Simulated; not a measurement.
# Charge state 0 of Ti_i (6-fold void) in TiO2 (Pbcn)

Wanted: the geometry of Ti_i (6-fold void) at charge 0 in TiO2 (Pbcn), and the states that it brings. We take a cell of 96 host atoms with 1 Ti put in.

Calculated with an electronic-structure code; plane-wave PAW DFT, r2SCAN; relaxation and single points of a defect supercell.

## Step 1: Starting point

The cell holds 97 atoms: 33 Ti and 64 O. Its edges and angles: a = 9.092 Å, b = 11.028 Å, c = 9.789 Å, α = 90.0°, β = 90.0°, γ = 90.0°. It derives from TiO2 (space group Pbcn). Nearest the centre at fractional (0.000, 0.309, 0.375): Ti97 at 0.00 Å, O57 at 1.97 Å, O12 at 1.97 Å, O55 at 1.97 Å, O6 at 1.97 Å, O65 at 2.04 Å, O8 at 2.04 Å, Ti1 at 2.30 Å.

The host's dielectric constants go in as inputs: (8.12, 6.56, 7.66) for the electrons alone, (96.87, 32.60, 88.34) with the ions, computed on the host (DFPT, PBEsol, on the r2SCAN cell), and a cell off the functional's own equilibrium shifts the ionic part.

The cell's shortest repeat is 9.1 Å.

## Step 2: Relaxing the atoms, r2SCAN

Random displacements of about 0.05 Å break the site symmetry at the start, so that the relaxation can reach a distorted minimum if there is one. Forces are taken at one point at (¼, ¼, ¼).

q0.relax/input.yaml

```yaml
crystal:
  lattice:
    - [4.54609151, 0.0, 0.0]
    - [0.0, 5.51384227, 0.0]
    - [0.0, 0.0, 4.89463554]
  atoms:
    - { symbol: Ti, position: [0.5, 0.67581718, 0.75] }
    - { symbol: Ti, position: [0.0, 0.82418282, 0.25] }
    - { symbol: Ti, position: [0.5, 0.32418282, 0.25] }
    - { symbol: Ti, position: [0.0, 0.17581718, 0.75] }
    - { symbol: O, position: [0.72887119, 0.61816223, 0.08083418] }
    - { symbol: O, position: [0.22887119, 0.88183777, 0.91916582] }
    - { symbol: O, position: [0.77112881, 0.88183777, 0.58083418] }
    - { symbol: O, position: [0.27112881, 0.61816223, 0.41916582] }
    - { symbol: O, position: [0.72887119, 0.38183777, 0.58083418] }
    - { symbol: O, position: [0.22887119, 0.11816223, 0.41916582] }
    - { symbol: O, position: [0.77112881, 0.11816223, 0.08083418] }
    - { symbol: O, position: [0.27112881, 0.38183777, 0.91916582] }
  supercell: [2, 2, 2]
  defects: [{ interstitial: { symbol: Ti, position: [0.0, 0.308589, 0.375] } }]
basis:
  ecutwfc: 500
  xc_grid: 2
hamiltonian:
  xc: r2scan
  pseudopotentials: { kind: paw, paw: { folder: soft_1 } }
kpoints:
  mp_grid: { grid: [1, 1, 1], shift: [0.25, 0.25, 0.25] }
scf:
  occupations: { method: fixed }
  max_iter: 100
output:
  forces: true
  charged_corrections: { epsilon: [8.12, 6.56, 7.66], static_epsilon: [96.87, 32.6, 88.34] }
relax:
  f_tol: 0.02
  max_steps: 80
  random_displacement: { amplitude: 0.05, seed: 7645 }
checkpoint:
  write: "../q0.relax.run"
  compress: false
  write_wavefunctions: true
  write_every: 100000
```

Command:

```
$ dft run input.yaml --threads 32 --pin off --max-ram 56524MiB --backend cuda --events-out ev --progress --plain --runs-dir out --max-vram 78GiB
```

Numbers of over 12 decimals in the logs are rounded to 6 here.

Log:

```text
[... repeated set-up lines and file paths are left out, and long positions are rounded to six places ...]
Engine: dft, aarch64-unknown-linux-gnu
Pseudopotentials: kind: paw
Pseudopotential: Ti, paw, valence charge 12, recommended cutoff 500 eV (meta_gga), soft_1/Ti.paw
Pseudopotential: O, paw, valence charge 6, recommended cutoff 500 eV (meta_gga), soft_1/O.paw
Functional definition: r2SCAN
  parameter k0 = 0.174
  parameter k1 = 0.065
  parameter a1 = 4.9479
  exchange = r2scan_x(k0 = k0, k1 = k1, a1 = a1)
  correlation = r2scan_c
[...]
Crystal: 97 atoms, lattice volume = 981.528 Å³
Basis set: ecut = 500 eV, 24899 PW (Γ), exchange–correlation on 144×162×144 points (8 copies of the dense FFT grid, shifted against one another)
Bands: 487, of which v1, the nominal top of the filled ones, is band 390 counted from 1 (389 counted from 0)
Symmetry: 1 space group operations
k-points: 1
Non-local potential: Ti, projectors of the file, l = 0: 3, l = 1: 2, l = 2: 3, l = 3: 1
Non-local potential: O, projectors of the file, l = 0: 2, l = 1: 2, l = 2: 1
PAW form: soft (Blöchl's): semilocal exchange-correlation on the pseudo side does not see the compensation charge
PAW frozen core: Ti, regenerated for the run's functional (the file was generated under x = pbe(κ = 0.804, μ = 0.219515), c = pbe(β = 0.066725))
PAW frozen core: O, regenerated for the run's functional (the file was generated under x = pbe(κ = 0.804, μ = 0.219515), c = pbe(β = 0.066725))
PAW one-centre angular grid: Ti, 590 points (default); XC on 160 Gauss nodes
PAW one-centre angular grid: O, 302 points (default); XC on 160 Gauss nodes
Initial density: superposition of atomic densities (chi_scale 0.1, normalization cell, long waves kept (reshape's long-wave potential 0.44 eV rms))
Initial wavefunctions: pseudopotential atomic-orbital guess
[...]
Functional: x = r2scan, c = r2scan; τ floored in thin density (d = 2e-4 eV/Å³)
SCF iter   1: F=—  HF=-119192.622449 eV  |F-HF|=—  |Δ(HF+E_count)|=         —  Δρ=1.08e-1  dr2=2.40e2  dr2_τ=1.29e1  ethr=3.10e-3  ⟨swp⟩=4.0  Hψ=1319  notcnv=0  defer=94
preconditioner: auto → Resta (q_TF=auto, 2.626 Å⁻¹)  ε∞=7.2  [insulator: Δε(μ)=0.049 eV  Ē_g=10.811 eV  n_scr=286 (ndim 8)  ℏωp=26.9 eV  f_vac=0.000  ε∞_Penn≈7.2]
SCF iter   2: F=—  HF=-119189.300609 eV  |F-HF|=—  |Δ(HF+E_count)|=    3.32e0  Δρ=6.75e-2  dr2=4.73e1  dr2_τ=6.48e0  ethr=3.10e-3  ⟨swp⟩=3.0  Hψ=1166  notcnv=0  defer=86
[...]
SCF iter  14: F=-119183.061181 eV  HF=-119183.061188 eV  |F-HF|=6.82e-6  |Δ(HF+E_count)|=   1.17e-6  Δρ=2.59e-5  dr2=9.35e-6  dr2_τ=5.45e-7  ethr=1.28e-9  ⟨swp⟩=4.0  Hψ=1247  notcnv=0
SCF 1 converged in 14 iterations: F = -119183.061181 eV  dr2 = 9.35e-6
  greatest PAW one-centre occupation: 1.003 electrons in one spin orbital (limit 2), on the Ti atom at site 96 (counted from 0), in its partial waves of l = 1
relax step   1: F+E_penalty+E_count = -119183.06118080 eV  Δ(F+E_penalty+E_count) = +0.000e0 eV  max|allowed force component| = 5.873e0 eV/Å  Δτ_max = 0.0000 Å  (14 SCF iters, dr2 threshold 1.00e-5 eV, accepted)
[... the SCF cycles and remarks between the steps are left out from here to the last step ...]
relax step   2: F+E_penalty+E_count = -119186.00430883 eV  Δ(F+E_penalty+E_count) = -2.943e0 eV  max|allowed force component| = 2.549e0 eV/Å  Δτ_max = 0.1240 Å  (10 SCF iters, dr2 threshold 1.00e-4 eV, accepted)
relax step   3: F+E_penalty+E_count = -119186.89401256 eV  Δ(F+E_penalty+E_count) = -8.897e-1 eV  max|allowed force component| = 7.856e-1 eV/Å  Δτ_max = 0.2000 Å  (10 SCF iters, dr2 threshold 1.00e-4 eV, accepted)
relax step   4: F+E_penalty+E_count = -119187.05112470 eV  Δ(F+E_penalty+E_count) = -1.571e-1 eV  max|allowed force component| = 2.475e-1 eV/Å  Δτ_max = 0.0702 Å  (9 SCF iters, dr2 threshold 5.86e-5 eV, accepted)
relax step   5: F+E_penalty+E_count = -119186.88351736 eV  Δ(F+E_penalty+E_count) = +1.676e-1 eV  max|allowed force component| = 6.386e-1 eV/Å  Δτ_max = 0.1299 Å  (10 SCF iters, dr2 threshold 5.82e-6 eV, rejected (line search))
relax step   6: F+E_penalty+E_count = -119187.07130816 eV  Δ(F+E_penalty+E_count) = -2.018e-2 eV  max|allowed force component| = 2.139e-1 eV/Å  Δτ_max = 0.0333 Å  (14 SCF iters, accepted)
relax step   7: F+E_penalty+E_count = -119187.08779928 eV  Δ(F+E_penalty+E_count) = -1.649e-2 eV  max|allowed force component| = 5.344e-2 eV/Å  Δτ_max = 0.0157 Å  (9 SCF iters, dr2 threshold 4.54e-6 eV, accepted)
relax step   8: F+E_penalty+E_count = -119187.08941094 eV  Δ(F+E_penalty+E_count) = -1.612e-3 eV  max|allowed force component| = 2.145e-2 eV/Å  Δτ_max = 0.0042 Å  (9 SCF iters, accepted)
[...]
SCF 9 converged in 8 iterations: F = -119187.089709 eV  dr2 = 7.47e-8
relax step   9: F+E_penalty+E_count = -119187.08970918 eV  Δ(F+E_penalty+E_count) = -2.982e-4 eV  max|allowed force component| = 1.268e-2 eV/Å  Δτ_max = 0.0018 Å  (8 SCF iters, accepted)
[...]
SCF 10 converged in 2 iterations: F = -119187.089709 eV  dr2 = 5.64e-8
[...]
SCF converged after 2 iterations
[...]
- { symbol: Ti, position: [-9.91569151365038e-6, 0.590368, 0.874810] }
    - { symbol: O, position: [0.365815, 0.807329, 0.541481] }
    - { symbol: O, position: [0.115011, 0.941176, 0.958382] }
    - { symbol: O, position: [0.385180, 0.941814, 0.790247] }
    - { symbol: O, position: [0.135189, 0.808530, 0.711153] }
    - { symbol: O, position: [0.364615, 0.692474, 0.791042] }
    - { symbol: O, position: [0.115266, 0.561112, 0.709974] }
    - { symbol: O, position: [0.383345, 0.558916, 0.540017] }
    - { symbol: O, position: [0.134862, 0.692511, 0.960471] }
    - { symbol: Ti, position: [0.721582, 0.331810, 0.370469] }
    - { symbol: Ti, position: [0.494752, 0.416659, 0.118210] }
    - { symbol: Ti, position: [0.749014, 0.160348, 0.123362] }
    - { symbol: Ti, position: [0.498902, 0.080466, 0.374754] }
    - { symbol: O, position: [0.863598, 0.308141, 0.041328] }
    - { symbol: O, position: [0.609970, 0.444411, 0.463103] }
    - { symbol: O, position: [0.883169, 0.438590, 0.292728] }
    - { symbol: O, position: [0.627330, 0.307047, 0.203184] }
    - { symbol: O, position: [0.862141, 0.189872, 0.290126] }
    - { symbol: O, position: [0.615230, 0.057160, 0.210155] }
    - { symbol: O, position: [0.886053, 0.057014, 0.039918] }
    - { symbol: O, position: [0.631541, 0.189635, 0.460389] }
    - { symbol: Ti, position: [0.749215, 0.336308, 0.878121] }
    - { symbol: Ti, position: [0.503802, 0.416468, 0.631960] }
    - { symbol: Ti, position: [0.750843, 0.162683, 0.626405] }
    - { symbol: Ti, position: [0.499967, 0.087057, 0.875240] }
    - { symbol: O, position: [0.867338, 0.310473, 0.537147] }
    - { symbol: O, position: [0.614403, 0.442746, 0.957867] }
    - { symbol: O, position: [0.883111, 0.442414, 0.794629] }
    - { symbol: O, position: [0.637922, 0.309946, 0.709407] }
    - { symbol: O, position: [0.864423, 0.191532, 0.790482] }
    - { symbol: O, position: [0.614517, 0.059949, 0.709371] }
    - { symbol: O, position: [0.883494, 0.056934, 0.541920] }
    - { symbol: O, position: [0.634905, 0.191054, 0.958310] }
    - { symbol: Ti, position: [0.747769, 0.833673, 0.375454] }
    - { symbol: Ti, position: [0.499190, 0.912680, 0.125451] }
    - { symbol: Ti, position: [0.747534, 0.663956, 0.125960] }
    - { symbol: Ti, position: [0.499745, 0.588279, 0.374759] }
    - { symbol: O, position: [0.863742, 0.808365, 0.038664] }
    - { symbol: O, position: [0.613711, 0.939929, 0.459975] }
    - { symbol: O, position: [0.883479, 0.935697, 0.286499] }
    - { symbol: O, position: [0.633994, 0.807574, 0.209436] }
    - { symbol: O, position: [0.864342, 0.690689, 0.290080] }
    - { symbol: O, position: [0.616430, 0.559079, 0.210230] }
    - { symbol: O, position: [0.884059, 0.560765, 0.040082] }
    - { symbol: O, position: [0.635712, 0.691305, 0.459640] }
    - { symbol: Ti, position: [0.746814, 0.837806, 0.875055] }
    - { symbol: Ti, position: [0.499605, 0.912589, 0.625051] }
    - { symbol: Ti, position: [0.751774, 0.663267, 0.624628] }
    - { symbol: Ti, position: [0.499672, 0.590468, 0.875476] }
    - { symbol: O, position: [0.863940, 0.807920, 0.540943] }
    - { symbol: O, position: [0.613463, 0.941815, 0.959665] }
    - { symbol: O, position: [0.883877, 0.940881, 0.791701] }
    - { symbol: O, position: [0.634641, 0.809477, 0.709871] }
    - { symbol: O, position: [0.864034, 0.692276, 0.789620] }
    - { symbol: O, position: [0.613708, 0.560942, 0.710815] }
    - { symbol: O, position: [0.885038, 0.558870, 0.541074] }
    - { symbol: O, position: [0.634267, 0.693008, 0.959475] }
    - { symbol: Ti, position: [-0.000596, 0.303944, 0.375120] }
```

Elapsed: 10 s, on 1 × NVIDIA GB200 with 32 threads of Arm Neoverse V2, shared host; peak memory 2 GiB; 35 s of CPU time.

Relaxation path:

```tsv
step	energy less that of the first step (eV)	largest force component (eV/Å)
1	0.0000	5.8734
2	-2.9431	2.5493
3	-3.8328	0.7856
4	-3.9899	0.2475
5	-3.8223	0.6386
6	-4.0101	0.2139
7	-4.0266	0.0534
8	-4.0282	0.0214
9	-4.0285	0.0127
```

Relaxation step 5 was tried and not accepted.

The atoms that moved most (Å, from the sites as typed, ahead of the random displacement, the mean shift of all atoms taken out):

```tsv
atom	dx	dy	dz	length
Ti4	-0.006	-0.267	0.005	0.267
Ti49	-0.254	-0.064	-0.046	0.266
Ti1	0.249	-0.057	0.046	0.259
Ti14	0.019	0.103	0.100	0.145
Ti2	-0.017	0.102	-0.097	0.142
O56	-0.071	-0.019	-0.065	0.098
Ti50	-0.044	0.054	-0.068	0.097
O17	0.073	-0.020	0.061	0.097
```

The largest force component ends at 0.0127 eV/Å, within the tolerance of 0.02 eV/Å. The energy fell by 4.03 eV, counted from the randomly displaced start.

Neighbours of Ti97 at the end:

```tsv
atom	distance (Å)
O12	1.957
O57	1.958
O65	1.991
O8	1.992
O6	1.992
O55	1.993
Ti1	2.543
Ti49	2.545
```

## Step 3: Single point on the relaxed structure

Defect states can disperse in a cell of this size, so the energy is taken again at a 2×2×2 shifted mesh, on the relaxed structure. This run also reports how far each state near the gap is spread.

The sampling is now a 2×2×2 shifted mesh.

q0.point/input.yaml

```yaml
crystal:
  checkpoint: "../q0.relax.run"
  host: checkpoint
basis:
  ecutwfc: 500
  xc_grid: 2
hamiltonian:
  xc: r2scan
  pseudopotentials: { kind: paw, paw: { folder: soft_1 } }
kpoints:
  mp_grid: { grid: [2, 2, 2], shift: [0.5, 0.5, 0.5] }
scf:
  occupations: { method: fermi_dirac, width: 0.01 }
  max_iter: 100
output:
  forces: true
  eigenvalues: true
  charged_corrections:
    epsilon: [8.12, 6.56, 7.66]
    static_epsilon: [96.87, 32.6, 88.34]
    defect_position: [0.0, 0.308589, 0.375]
  eigenstates: { localisation: true }
  populations: true
  band_densities: [{ bands: [v1, v1] }, { bands: [c1, c1] }]
  write_density: true
  write_potential: true
  volumetric_format: npy
checkpoint:
  read: "../q0.relax.run"
  write: "../q0.point.run"
  compress: false
  write_wavefunctions: false
  write_every: 100000
```

Log:

```text
crystal.checkpoint: the structure is that of <dir>, a `relax` run, at its step 9: its result, under r2scan at a charge of 0 e; 97 atoms read, 0 with a starting moment; crystal.structure_sha256 for thi [...]
[...]
Crystal: 97 atoms, lattice volume = 981.528 Å³
Basis set: ecut = 500 eV, 24899 PW (Γ), exchange–correlation on 144×162×144 points (8 copies of the dense FFT grid, shifted against one another)
Bands: 487, of which v1, the nominal top of the filled ones, is band 390 counted from 1 (389 counted from 0)
[...]
SCF iter   2: F=—  HF=-119187.097679 eV  |F-HF|=—  |Δ(HF+E_count)|=   2.92e-3  Δρ=5.26e-4  dr2=4.71e-3  dr2_τ=1.37e-4  ethr=2.94e-6  ⟨swp⟩=2.2  Hψ=3837  notcnv=0
[...]
SCF iter   9: F=—  HF=-119187.099842 eV  |F-HF|=—  |Δ(HF+E_count)|=   2.44e-7  Δρ=6.43e-6  dr2=6.53e-7  dr2_τ=2.88e-8  ethr=3.65e-10  ⟨swp⟩=2.0  Hψ=2724  notcnv=0
SCF iter  10: F=—  HF=-119187.099842 eV  |F-HF|=—  |Δ(HF+E_count)|=   6.91e-8  Δρ=2.62e-6  dr2=1.31e-7  dr2_τ=3.07e-9  ethr=8.38e-11  ⟨swp⟩=2.0  Hψ=2724  notcnv=0
[...]
SCF 1 converged in 11 iterations: F = -119187.099842 eV  dr2 = 4.45e-8
[...]
SCF converged after 11 iterations
[...]
--- Löwdin populations: 97 sites ---
[...]
spilling = 0.003223 (of n_electrons = 780.000000)
--- Band densities, each state counted as filled ---
[...]
```

Wall time 5.6 s (1 × NVIDIA GB200 with 32 threads); peak memory 2.7 GiB; 42 s of CPU time.

Reading the cycles: dr2 is the Hartree energy of the density residual (eV), the measure of convergence; HF is the Harris–Foulkes estimate of the energy, which meets the free energy F at convergence.

Under r2SCAN at a 2×2×2 shifted mesh the largest force component on this structure is 0.09 eV/Å.

States next to the filling edge at the first k-point, on the run's own zero (eigenstates.tsv). The participation number counts the atoms that a state is spread over, of 97; bands count from 0.

```tsv
spin	band	energy (eV)	occupation	participation	largest share on	share
both	384	8.611	2.00	45.8	O53	0.05
both	385	8.632	2.00	49.9	O31	0.05
both	386	8.646	2.00	42.1	O43	0.05
both	387	8.722	2.00	55.2	O21	0.03
both	388	11.469	2.00	11.6	Ti97	0.22
both	389	11.979	1.98	22.0	Ti4	0.12
both	390	12.073	0.01	29.3	Ti38	0.07
both	391	12.086	0.00	32.0	Ti26	0.07
both	392	12.117	0.00	39.5	Ti52	0.05
both	393	12.153	0.00	39.4	Ti61	0.05
both	394	12.162	0.00	38.7	Ti88	0.04
```

Under r2SCAN at the first k-point of a 2×2×2 shifted mesh, the highest filled state is spread over 22 of 97 atoms, and the lowest empty one, 0.09 eV above it, is spread over 29 of 97 atoms.

From the caveats of place-levels on the r2SCAN run of this state at a 2×2×2 shifted mesh, each cut to its opening words:

- charge 0: its displacements don't fall off away from the defect: farther atoms stand 0.017 Å off the host's places

## Step 4: Results

| Property | Result |
| --- | --- |
| charge | 0 |
| total moment | none, the run has no spin polarisation |
| energy over the lowest state of this charge, uncorrected | 0.08 eV |
| energy gained in the first finished relaxation of this state as set up | 4.03 eV, from the start as set up |
| largest displacement from the places given at the start | 0.27 Å |
| neighbours of Ti97 | O 1.96, O 1.96, O 1.99, O 1.99, O 1.99, O 1.99 Å |
| highest filled state at the first k-point | spread over 22 of 97 atoms |
| lowest empty state at the first k-point | 0.09 eV above it, spread over 29 of 97 atoms |

At charge 0 the cell relaxes by 4.03 eV from its start (a figure that depends in part on that start) in its first finished relaxation; after the last one (r2SCAN) atoms stand up to 0.27 Å from the places given at the start; at the first k-point the highest filled state is spread over 22 of 97 atoms and the lowest empty one lies 0.09 eV above it. place-levels (r2SCAN) holds charge 0 at 2 μB (lowest) and 0 μB (0.08 eV over the lowest), and puts (+1/0) at 3.09 eV above the valence top, with a gap of 3.05 eV. Another run of this charge, with another spin or start, lies 0.08 eV lower under r2SCAN at a 2×2×2 shifted mesh, a margin that sampling or further relaxation can turn. The energy fell by 4.029 eV from the randomly displaced start; against the sites as typed, Ti4 ends farthest off, by 0.27 Å, once the mean shift is taken out. Limits: r2SCAN makes the gap too small and tends to spread out bound carriers.

[Logs are printed without paths, hosts, clocks, repeated set-up lines and the standing remarks that a program may print on its own settings, such as how far it seeks lower states.]

[Hosts, paths, dates, database ids (printed as entryN), source tags and the programs' standing remarks are cut or masked in the printed files.]

[A defect's name tells the site on which it was built; relaxed atoms can leave that site.]

[For some hosts the program warned that the k-mesh of the response run may be too coarse for force constants and the static dielectric constant; such warnings are not shown here.]
